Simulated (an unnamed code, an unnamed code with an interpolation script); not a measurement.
# Settings in Wannier-interpolated G0W0: CaTiO3 (I4/mcm)

Wanted: errors and cost of interpolated bands of CaTiO3 (I4/mcm) under coarser or faulty settings.

Method: maximally localised Wannier functions, LDA, plane waves, PAW; PAW set soft_1, in the unnamed code.

## 1. The starting structure

Symmetry: I4/mcm, No. 140, tetragonal system. Conventional cell: a = 5.498 Å, b = 5.498 Å, c = 7.783 Å, α = 90.00°, β = 90.00°, γ = 90.00°. Ca has 12 O at 2.63 to 2.87 Å nearest. Nearest to Ti lie 6 O at 1.95 Å. Nearest to O lie 2 Ti at 1.95 Å and 4 Ca at 2.75 Å. Nearest to O lie 2 Ti at 1.95 Å and 4 Ca at 2.63 to 2.87 Å. Farther neighbours and most contacts between anions are not listed.

The cell and positions come from the Crystallography Open Database and are kept as given unless a step says otherwise.

## 2. Wannier model on 8×8×8

The input, input.yaml:

```yaml
crystal:
  lattice:
    - [-2.7492, 2.7492, 3.8914]
    - [2.7492, -2.7492, 3.8914]
    - [2.7492, 2.7492, -3.8914]
  atoms:
    - { symbol: Ca, position: [0.75, 0.25, 0.5] }
    - { symbol: Ca, position: [0.25, 0.75, 0.5] }
    - { symbol: Ti, position: [0.0, 0.0, 0.0] }
    - { symbol: Ti, position: [0.5, 0.5, 0.0] }
    - { symbol: O, position: [0.25, 0.25, 0.0] }
    - { symbol: O, position: [0.75, 0.75, 0.0] }
    - { symbol: O, position: [0.7284, 0.2284, 0.9568] }
    - { symbol: O, position: [0.2284, 0.2716, 0.5] }
    - { symbol: O, position: [0.2716, 0.7716, 0.0432] }
    - { symbol: O, position: [0.7716, 0.7284, 0.5] }
kpoints:
  mp_grid: { grid: [4, 4, 4] }
hamiltonian:
  xc: lda
  pseudopotentials: { kind: paw, paw: { folder: soft_1 }, xc_functional: pbe }
scf:
  occupations: { method: fixed }
  n_extra_bands: 62
output:
  wannier:
    kmesh: [8, 8, 8]
    projections: [{ species: O, l: p, shell: 2 }, { species: Ti, l: d, shell: 3 }]
    minimise: true
    write_hr: true
    seedname: w
    conv_tol: 1.0e-06
    max_iter: 20000
    stability_check: false
    disentanglement:
      window: [3.58, 16.31]
      frozen_window: [3.58, 13.31]
      conv_tol: 1.0e-08
```

On the command line:

```bash
$ dft run input.yaml --threads 3 --pin off --max-ram 92160MiB --backend cuda --events-out ev --progress --plain --runs-dir out --devices 1 --max-vram 13GiB
```

Numbers of over 12 decimals in the logs are rounded to 6 here.

The log of the run:

```text
scf.n_extra_bands = 62 over 40 filled bands (N_el = 80.0): the run solves 102 bands
GPUs: using 1 of 1 available (devices: 1).
Engine: dft, x86_64-unknown-linux-gnu
Pseudopotentials: kind: paw
Pseudopotential: Ca, paw, valence charge 10, recommended cutoff 420 eV (normal), soft_1/Ca.paw
Pseudopotential: Ti, paw, valence charge 12, recommended cutoff 420 eV (normal), soft_1/Ti.paw
Pseudopotential: O, paw, valence charge 6, recommended cutoff 420 eV (normal), soft_1/O.paw
Functional definition: SPW92
  exchange = slater_x
  correlation = pw_c
device memory: the entry about to start is reckoned to put 4.3 GiB on a device that reports 27.3 GiB free (of which the cap on the GPU budget leaves the run 13.0 GiB)
GPU FFT provider: cuFFT
GPU libraries: cuBLAS 13.8.2, cuFFT 12.4.0, cuSOLVER 12.3.4
Crystal: 10 atoms, lattice volume = 117.646 Å³
Basis set: ecut = 420 eV, 2277 PW (Γ)
Bands: 102, of which v1, the nominal top of the filled ones, is band 40 counted from 1 (39 counted from 0)
Symmetry: 16 space group operations
Space group: I4/mcm (ITA 140), of the structure as read, at distance tolerance 4.9e-5 Å
k-points: 13 of 64
Non-local potential: Ca, projectors of the file, l = 0: 3, l = 1: 2, l = 2: 2
Non-local potential: Ti, projectors of the file, l = 0: 3, l = 1: 2, l = 2: 3, l = 3: 1
Non-local potential: O, projectors of the file, l = 0: 2, l = 1: 2, l = 2: 1
PAW form: soft (Blöchl's): semilocal exchange-correlation on the pseudo side does not see the compensation charge
PAW frozen core: Ca, regenerated for the run's functional, and the local potential with it (the file was generated under x = pbe(κ = 0.804, μ = 0.219515), c = pbe(β = 0.066725))
PAW frozen core: Ti, regenerated for the run's functional, and the local potential with it (the file was generated under x = pbe(κ = 0.804, μ = 0.219515), c = pbe(β = 0.066725))
PAW frozen core: O, regenerated for the run's functional, and the local potential with it (the file was generated under x = pbe(κ = 0.804, μ = 0.219515), c = pbe(β = 0.066725))
PAW one-centre angular grid: Ca, 110 points (default); XC on 64 Gauss nodes
PAW one-centre angular grid: Ti, 590 points (default); XC on 64 Gauss nodes
PAW one-centre angular grid: O, 110 points (default); XC on 64 Gauss nodes
Initial density: superposition of atomic densities (chi_scale 0.1, normalization cell, long waves kept (reshape's long-wave potential 0.00 eV rms))
Initial wavefunctions: pseudopotential atomic-orbital guess
GPU buffer pool allocated for 64000 grid points (all kernels)
GPU transforms: local potential and band sums: pruned to the plane-wave sphere, on 40×40×40
Functional: x = slater, c = lda
[...]
SCF iter   4: F=—  HF=-11794.459439 eV  |F-HF|=—  |Δ(HF+E_count)|=   4.21e-2  Δρ=7.77e-3  dr2=6.88e-2  ethr=3.99e-4  ⟨swp⟩=2.6  Hψ=970  notcnv=0  defer=763
SCF iter   5: F=—  HF=-11794.451750 eV  |F-HF|=—  |Δ(HF+E_count)|=   7.69e-3  Δρ=2.21e-3  dr2=4.80e-3  ethr=8.60e-5  ⟨swp⟩=2.2  Hψ=1305  notcnv=0  defer=768
SCF iter   6: F=—  HF=-11794.451820 eV  |F-HF|=—  |Δ(HF+E_count)|=   6.97e-5  Δρ=3.82e-4  dr2=1.33e-4  ethr=6.00e-6  ⟨swp⟩=2.0  Hψ=852  notcnv=0  defer=778
SCF iter   7: F=—  HF=-11794.451560 eV  |F-HF|=—  |Δ(HF+E_count)|=   2.60e-4  Δρ=3.17e-4  dr2=1.02e-4  ethr=1.67e-7  ⟨swp⟩=2.0  Hψ=912  notcnv=0  defer=728
SCF iter   8: F=—  HF=-11794.451616 eV  |F-HF|=—  |Δ(HF+E_count)|=   5.51e-5  Δρ=3.70e-5  dr2=9.65e-7  ethr=1.27e-7  ⟨swp⟩=1.9  Hψ=933  notcnv=0  defer=726
SCF iter   9: F=—  HF=-11794.451691 eV  |F-HF|=—  |Δ(HF+E_count)|=   7.58e-5  Δρ=5.49e-6  dr2=2.25e-8  ethr=1.25e-10  ⟨swp⟩=11.5  Hψ=10240  notcnv=0
SCF iter  10: F=-11794.451691 eV  HF=-11794.451691 eV  |F-HF|=1.02e-9  |Δ(HF+E_count)|=   9.43e-9  Δρ=1.05e-6  dr2=1.38e-9  ethr=2.82e-11  ⟨swp⟩=1.0  Hψ=2214  notcnv=0
SCF 1 converged in 10 iterations: F = -11794.451691 eV  dr2 = 1.38e-9
[...]
device memory: the entry about to start is reckoned to put 5.4 GiB (of the 5.4 GiB reckoned in all, the device holds 0.1 GiB already) on a device that reports 26.4 GiB free (of which the cap on the GPU budget leaves the run 12.9 GiB)
NSCF: frozen V_eff on 13 k-points
[...]
device memory: the entry about to start is reckoned to put 4.1 GiB on a device that reports 26.1 GiB free (of which the cap on the GPU budget leaves the run 13.0 GiB)
NSCF: frozen V_eff on 63 k-points
the Wannier pass solved 63 of the 512 points of its mesh, and has the states at the others by symmetry: states obtained by the crystal's operations at points that were solved too leave a residual of 3.30e-13 eV (read by the count's bands and the next), within 6.67e-6 eV
SCF converged after 10 iterations
Free energy (F): -11794.451691 eV
Harris-Foulkes:  -11794.451691 eV  (|F-HF|=1.02e-9)
Internal energy: -11794.451691 eV  (E = F + TS)
E sigma→0 (E₀):  -11794.451691 eV
Fermi energy:    8.540803 eV
--- Per-component energies (eV) ---
  E_band       = -604.747373
  E_kinetic    = 2065.541376
  E_local      = -5075.955253  (includes V_loc(G=0)·N_el)
  E_nonlocal   = 633.335444
  E_hartree    = 1838.809583
  E_xc         = -907.897571
  E_vxc        = -1152.739354  (∫ρ·V_xc dr)
  E_paw        = -4537.160843  (= ΣΔE_a)
  E_vpaw       = -752.554646  (= ΣTr[D̂ρ^β])
  E_aug_tail   = 0.004602  (compensation charges beyond the density's cutoff)
  E_ewald      = -5812.928791
  E_core_change = 1.799762  (= ΣΔE_core)
  E_smearing   = -0.000000  (= −TS)
  E_closure    = 0.000000  (closes the sum)
  Σ components = -11794.451691   (vs F -11794.451691, Δ=0.00e0)
--- Band table (eV; the first three rows and the last of 13) ---
  k-point 0: bands = [... 36 lower, 8.1421, 8.4159, 8.5408, 8.5408, 10.4056, 10.4056, 10.4117, 12.6604, ... 58 higher]
  k-point 1: bands = [... 36 lower, 7.8732, 7.9309, 7.9367, 8.5255, 10.4744, 11.4458, 11.4697, 12.5030, ... 58 higher]
  k-point 2: bands = [... 36 lower, 6.8566, 7.8421, 7.8563, 8.4874, 10.5557, 12.2754, 12.2883, 12.2928, ... 58 higher]
  k-point 12: bands = [... 36 lower, 6.8432, 7.8869, 7.8869, 8.4261, 10.5847, 12.2446, 12.2446, 12.4367, ... 58 higher]
```

Run time: 27 s. Hardware: 1 × NVIDIA H100 80GB HBM3 (shared by 6 runs) with 3 threads of AMD EPYC 7R13 (Zen 3), shared host; peak memory 2.1 GiB.

In the SCF lines HF is the Harris–Foulkes energy and dr2 the Hartree energy of the density residual, in eV; the loop may stop once dr2 is under the threshold and the program's other checks hold. Hψ counts applications of the Hamiltonian.

The run ended with an error after its SCF cycle had converged; no result of it is taken.

## 3. Wannier model on 8×8×8

Localised functions give a small Hamiltonian that interpolates between mesh points at no cost.

input.yaml, as its differences from that of step 2:

```diff
@@ -35,3 +35,3 @@
     disentanglement:
-      window: [3.58, 16.31]
+      window: [3.58, 17.45]
       frozen_window: [3.58, 13.31]
```

The log of the run:

```text
[...]
GPUs: using 1 of 1 available (devices: 1).
[...]
GPU FFT provider: cuFFT
GPU libraries: cuBLAS 13.8.2, cuFFT 12.4.0, cuSOLVER 12.3.4
Crystal: 10 atoms, lattice volume = 117.646 Å³
Basis set: ecut = 420 eV, 2277 PW (Γ)
Bands: 102, of which v1, the nominal top of the filled ones, is band 40 counted from 1 (39 counted from 0)
Symmetry: 16 space group operations
[...]
k-points: 13 of 64
[...]
GPU buffer pool allocated for 64000 grid points (all kernels)
[...]
SCF iter   1: F=—  HF=-11795.365257 eV  |F-HF|=—  |Δ(HF+E_count)|=         —  Δρ=5.80e-2  dr2=3.35e0  ethr=3.10e-3  ⟨swp⟩=4.0  Hψ=5003  notcnv=0  defer=730
[...]
SCF iter  10: F=-11794.451691 eV  HF=-11794.451691 eV  |F-HF|=1.02e-9  |Δ(HF+E_count)|=   9.43e-9  Δρ=1.05e-6  dr2=1.38e-9  ethr=2.82e-11  ⟨swp⟩=1.0  Hψ=2214  notcnv=0
SCF 1 converged in 10 iterations: F = -11794.451691 eV  dr2 = 1.38e-9
[...]
NSCF: frozen V_eff on 13 k-points
[...]
SCF converged after 10 iterations
Free energy (F): -11794.451691 eV
[...]
Internal energy: -11794.451691 eV  (E = F + TS)
E sigma→0 (E₀):  -11794.451691 eV
Fermi energy:    8.540803 eV
[...]
--- Band table (eV; the first three rows and the last of 13) ---
  k-point 0: bands = [... 36 lower, 8.1421, 8.4159, 8.5408, 8.5408, 10.4056, 10.4056, 10.4117, 12.6604, ... 58 higher]
  k-point 1: bands = [... 36 lower, 7.8732, 7.9309, 7.9367, 8.5255, 10.4744, 11.4458, 11.4697, 12.5030, ... 58 higher]
  k-point 2: bands = [... 36 lower, 6.8566, 7.8421, 7.8563, 8.4874, 10.5557, 12.2754, 12.2883, 12.2928, ... 58 higher]
  k-point 12: bands = [... 36 lower, 6.8432, 7.8869, 7.8869, 8.4261, 10.5847, 12.2446, 12.2446, 12.4367, ... 58 higher]
Wannier search: line search 1 of at most 20000: gauge-dependent spread (as the search counts it) 0.8857842 Å², largest recent change 7.1e-2 Å² against conv_tol 1.0e-6 Å², 0 stops escaped
```

It took 38 s on 1 × NVIDIA H100 80GB HBM3 (shared by 6 runs) with 3 threads; peak memory 2.1 GiB.

Numbers from this step:

```yaml
gauge_invariant_spread: 25.55 Å²
diagonal_spread: 1.07e-4 Å²
off_diagonal_spread: 0.5418 Å²
total_spread: 26.09 Å²
least_projectability: 0.2126
localisation_steps: 57
disentanglement_steps: 135
r_m_s_interpolation_error: 2.27e-4 eV
r_m_s_error_near_the_gap: 2.96e-4 eV
```

Near the gap the model misses directly solved bands by 0.3 meV r.m.s. and by 5 meV at most in the window tested. This tests the starting bands, not the corrections carried with them.

Frozen up to 4.76 eV; above it the model need not follow the bands. The electronic bands at the labelled points (eV, zero at the valence-band top):

```csv
point,band 37,band 38,band 39,band 40,band 41,band 42,band 43,band 44
Γ,-0.40,-0.13,0.00,0.00,1.86,1.86,1.87,4.12
halfway,-0.67,-0.61,-0.61,-0.02,1.93,2.90,2.93,3.96
X,-1.69,-0.70,-0.69,-0.06,2.01,3.73,3.74,3.75
halfway,-1.35,-1.06,-0.90,-0.19,2.33,3.58,3.74,3.74
P,-1.29,-1.29,-0.64,-0.64,2.99,2.99,3.75,3.75
halfway,-1.14,-1.14,-0.63,-0.63,3.09,3.09,3.58,3.58
N,-0.85,-0.85,-0.58,-0.58,3.30,3.30,3.36,3.36
halfway,-0.80,-0.38,-0.38,-0.20,2.38,2.47,2.49,4.06
Γ,-0.40,-0.13,0.00,0.00,1.86,1.86,1.87,4.12
halfway,-0.66,-0.57,-0.57,-0.12,1.95,2.92,2.92,4.04
M,-1.70,-0.66,-0.66,-0.12,2.04,3.70,3.70,3.89
halfway,-1.61,-0.88,-0.75,-0.17,2.20,3.65,3.67,3.87
S,-1.43,-1.20,-0.92,-0.31,2.58,3.49,3.55,3.84
jump to S0,-1.43,-1.20,-0.92,-0.31,2.58,3.49,3.55,3.84
halfway,-0.85,-0.59,-0.52,-0.24,2.49,2.63,2.86,3.82
Γ,-0.40,-0.13,0.00,0.00,1.86,1.86,1.87,4.12
jump to X,-1.69,-0.70,-0.69,-0.06,2.01,3.73,3.74,3.75
halfway,-1.33,-1.04,-0.91,-0.19,2.32,3.55,3.74,3.74
R,-1.30,-1.27,-0.64,-0.63,2.96,3.00,3.71,3.82
jump to G,-1.30,-1.27,-0.64,-0.63,2.96,3.00,3.71,3.82
halfway,-1.35,-1.01,-0.87,-0.23,2.36,3.52,3.69,3.84
M,-1.70,-0.66,-0.66,-0.12,2.04,3.70,3.70,3.89
```

The same for Kohn-Sham, solved directly:

```csv
point,band 37,band 38,band 39,band 40,band 41,band 42,band 43,band 44
Γ,-0.40,-0.13,0.00,0.00,1.86,1.86,1.87,4.12
X,-1.69,-0.70,-0.69,-0.06,2.01,3.73,3.74,3.75
P,-1.29,-1.29,-0.64,-0.64,2.99,2.99,3.75,3.75
N,-0.85,-0.85,-0.58,-0.58,3.30,3.30,3.36,3.36
Γ,-0.40,-0.13,0.00,0.00,1.86,1.86,1.87,4.12
M,-1.70,-0.66,-0.66,-0.12,2.04,3.70,3.70,3.89
S,-1.43,-1.20,-0.92,-0.31,2.58,3.49,3.55,3.84
S0,-1.43,-1.20,-0.92,-0.31,2.58,3.49,3.55,3.84
Γ,-0.40,-0.13,0.00,0.00,1.86,1.86,1.87,4.12
X,-1.69,-0.70,-0.69,-0.06,2.01,3.73,3.74,3.75
R,-1.30,-1.27,-0.64,-0.63,2.96,3.00,3.71,3.82
G,-1.30,-1.27,-0.64,-0.63,2.96,3.00,3.71,3.82
M,-1.70,-0.66,-0.66,-0.12,2.04,3.70,3.70,3.89
```

## 4. Wannier model on 4×4×4

input.yaml, as its differences from that of step 3:

```diff
@@ -26,3 +26,3 @@
   wannier:
-    kmesh: [8, 8, 8]
+    kmesh: [4, 4, 4]
     projections: [{ species: O, l: p, shell: 2 }, { species: Ti, l: d, shell: 3 }]
```

The log of the run:

```text
[...]
GPUs: using 1 of 1 available (devices: 1).
[...]
GPU FFT provider: cuFFT
GPU libraries: cuBLAS 13.8.2, cuFFT 12.4.0, cuSOLVER 12.3.4
Crystal: 10 atoms, lattice volume = 117.646 Å³
Basis set: ecut = 420 eV, 2277 PW (Γ)
Bands: 102, of which v1, the nominal top of the filled ones, is band 40 counted from 1 (39 counted from 0)
Symmetry: 16 space group operations
[...]
k-points: 13 of 64
[...]
GPU buffer pool allocated for 64000 grid points (all kernels)
[...]
SCF iter   1: F=—  HF=-11795.365257 eV  |F-HF|=—  |Δ(HF+E_count)|=         —  Δρ=5.80e-2  dr2=3.35e0  ethr=3.10e-3  ⟨swp⟩=4.0  Hψ=5003  notcnv=0  defer=730
[...]
SCF iter  10: F=-11794.451691 eV  HF=-11794.451691 eV  |F-HF|=1.02e-9  |Δ(HF+E_count)|=   9.43e-9  Δρ=1.05e-6  dr2=1.38e-9  ethr=2.82e-11  ⟨swp⟩=1.0  Hψ=2214  notcnv=0
SCF 1 converged in 10 iterations: F = -11794.451691 eV  dr2 = 1.38e-9
[...]
SCF converged after 10 iterations
Free energy (F): -11794.451691 eV
[...]
Internal energy: -11794.451691 eV  (E = F + TS)
E sigma→0 (E₀):  -11794.451691 eV
Fermi energy:    8.540803 eV
[...]
--- Band table (eV; the first three rows and the last of 13) ---
  k-point 0: bands = [... 36 lower, 8.1421, 8.4159, 8.5408, 8.5408, 10.4056, 10.4056, 10.4117, 12.6604, ... 58 higher]
  k-point 1: bands = [... 36 lower, 7.8732, 7.9309, 7.9367, 8.5255, 10.4744, 11.4458, 11.4697, 12.5030, ... 58 higher]
  k-point 2: bands = [... 36 lower, 6.8566, 7.8421, 7.8563, 8.4874, 10.5557, 12.2754, 12.2883, 12.2928, ... 58 higher]
  k-point 12: bands = [... 36 lower, 6.8432, 7.8869, 7.8869, 8.4261, 10.5847, 12.2446, 12.2446, 12.4367, ... 58 higher]
[...]
```

Elapsed: 21 s, on 1 × NVIDIA H100 80GB HBM3 (shared by 6 runs) with 3 threads; peak memory 1.1 GiB.

Numbers from this step:

| Property | Result |
| --- | --- |
| gauge-invariant spread | 24.39 Å² |
| diagonal spread | 7.26e-5 Å² |
| off-diagonal spread | 0.5914 Å² |
| total spread | 24.98 Å² |
| least projectability | 0.2126 |
| localisation steps | 867 |
| disentanglement steps | 46 |
| r.m.s. interpolation error | 7.74e-4 eV |
| r.m.s. error near the gap | 9.45e-4 eV |

Near the gap the model misses directly solved bands by 0.9 meV r.m.s. and by 10 meV at most in the window tested. This tests the starting bands, not the corrections carried with them.

Frozen up to 4.76 eV; above it the model need not follow the bands. The electronic bands at the labelled points (eV, zero at the valence-band top; v1 is the highest filled band, c1 the lowest empty one):

```csv
point,v4,v3,v2,v1,c1,c2,c3,c4
Γ,-0.40,-0.13,0.00,0.00,1.86,1.86,1.87,4.12
halfway,-0.67,-0.61,-0.61,-0.02,1.93,2.90,2.93,3.96
X,-1.69,-0.70,-0.69,-0.06,2.01,3.73,3.74,3.75
halfway,-1.35,-1.06,-0.90,-0.19,2.33,3.58,3.74,3.74
P,-1.29,-1.29,-0.64,-0.64,2.99,2.99,3.75,3.75
halfway,-1.14,-1.14,-0.63,-0.63,3.09,3.09,3.58,3.58
N,-0.85,-0.85,-0.58,-0.58,3.30,3.30,3.36,3.36
halfway,-0.80,-0.38,-0.38,-0.20,2.38,2.47,2.49,4.06
Γ,-0.40,-0.13,0.00,0.00,1.86,1.86,1.87,4.12
halfway,-0.66,-0.57,-0.57,-0.12,1.95,2.92,2.92,4.04
M,-1.70,-0.66,-0.66,-0.12,2.04,3.70,3.70,3.89
halfway,-1.61,-0.89,-0.75,-0.17,2.20,3.65,3.67,3.87
S,-1.44,-1.20,-0.92,-0.31,2.58,3.49,3.55,3.84
jump to S0,-1.44,-1.20,-0.92,-0.31,2.58,3.49,3.55,3.84
halfway,-0.84,-0.59,-0.52,-0.24,2.49,2.63,2.86,3.82
Γ,-0.40,-0.13,0.00,0.00,1.86,1.86,1.87,4.12
jump to X,-1.69,-0.70,-0.69,-0.06,2.01,3.73,3.74,3.75
halfway,-1.33,-1.04,-0.91,-0.19,2.32,3.55,3.74,3.74
R,-1.30,-1.27,-0.64,-0.63,2.96,3.00,3.71,3.82
jump to G,-1.30,-1.27,-0.64,-0.63,2.96,3.00,3.71,3.82
halfway,-1.35,-1.01,-0.87,-0.23,2.36,3.52,3.69,3.84
M,-1.70,-0.66,-0.66,-0.12,2.04,3.70,3.70,3.89
```

The same for Kohn-Sham, solved directly:

```csv
point,v4,v3,v2,v1,c1,c2,c3,c4
Γ,-0.40,-0.13,0.00,0.00,1.86,1.86,1.87,4.12
X,-1.69,-0.70,-0.69,-0.06,2.01,3.73,3.74,3.75
P,-1.29,-1.29,-0.64,-0.64,2.99,2.99,3.75,3.75
N,-0.85,-0.85,-0.58,-0.58,3.30,3.30,3.36,3.36
Γ,-0.40,-0.13,0.00,0.00,1.86,1.86,1.87,4.12
M,-1.70,-0.66,-0.66,-0.12,2.04,3.70,3.70,3.89
S,-1.43,-1.20,-0.92,-0.31,2.58,3.49,3.55,3.84
S0,-1.43,-1.20,-0.92,-0.31,2.58,3.49,3.55,3.84
Γ,-0.40,-0.13,0.00,0.00,1.86,1.86,1.87,4.12
X,-1.69,-0.70,-0.69,-0.06,2.01,3.73,3.74,3.75
R,-1.30,-1.27,-0.64,-0.63,2.96,3.00,3.71,3.82
G,-1.30,-1.27,-0.64,-0.63,2.96,3.00,3.71,3.82
M,-1.70,-0.66,-0.66,-0.12,2.04,3.70,3.70,3.89
```

(Part 1 of 2 ends here.)

[Paths, hosts, dates, memory and timing lines, banners, echoed tables and standing remarks are left out of the program output.]

[Logs are printed without paths, hosts, clocks, repeated set-up lines and the standing remarks that a program may print on its own settings, such as how far it seeks lower states.]

[Runs of the session that timed out or met a known fault of the program may be left out.]

[Hosts, paths, dates, database ids (printed as entryN), source tags and the programs' standing remarks are cut or masked in the printed files.]
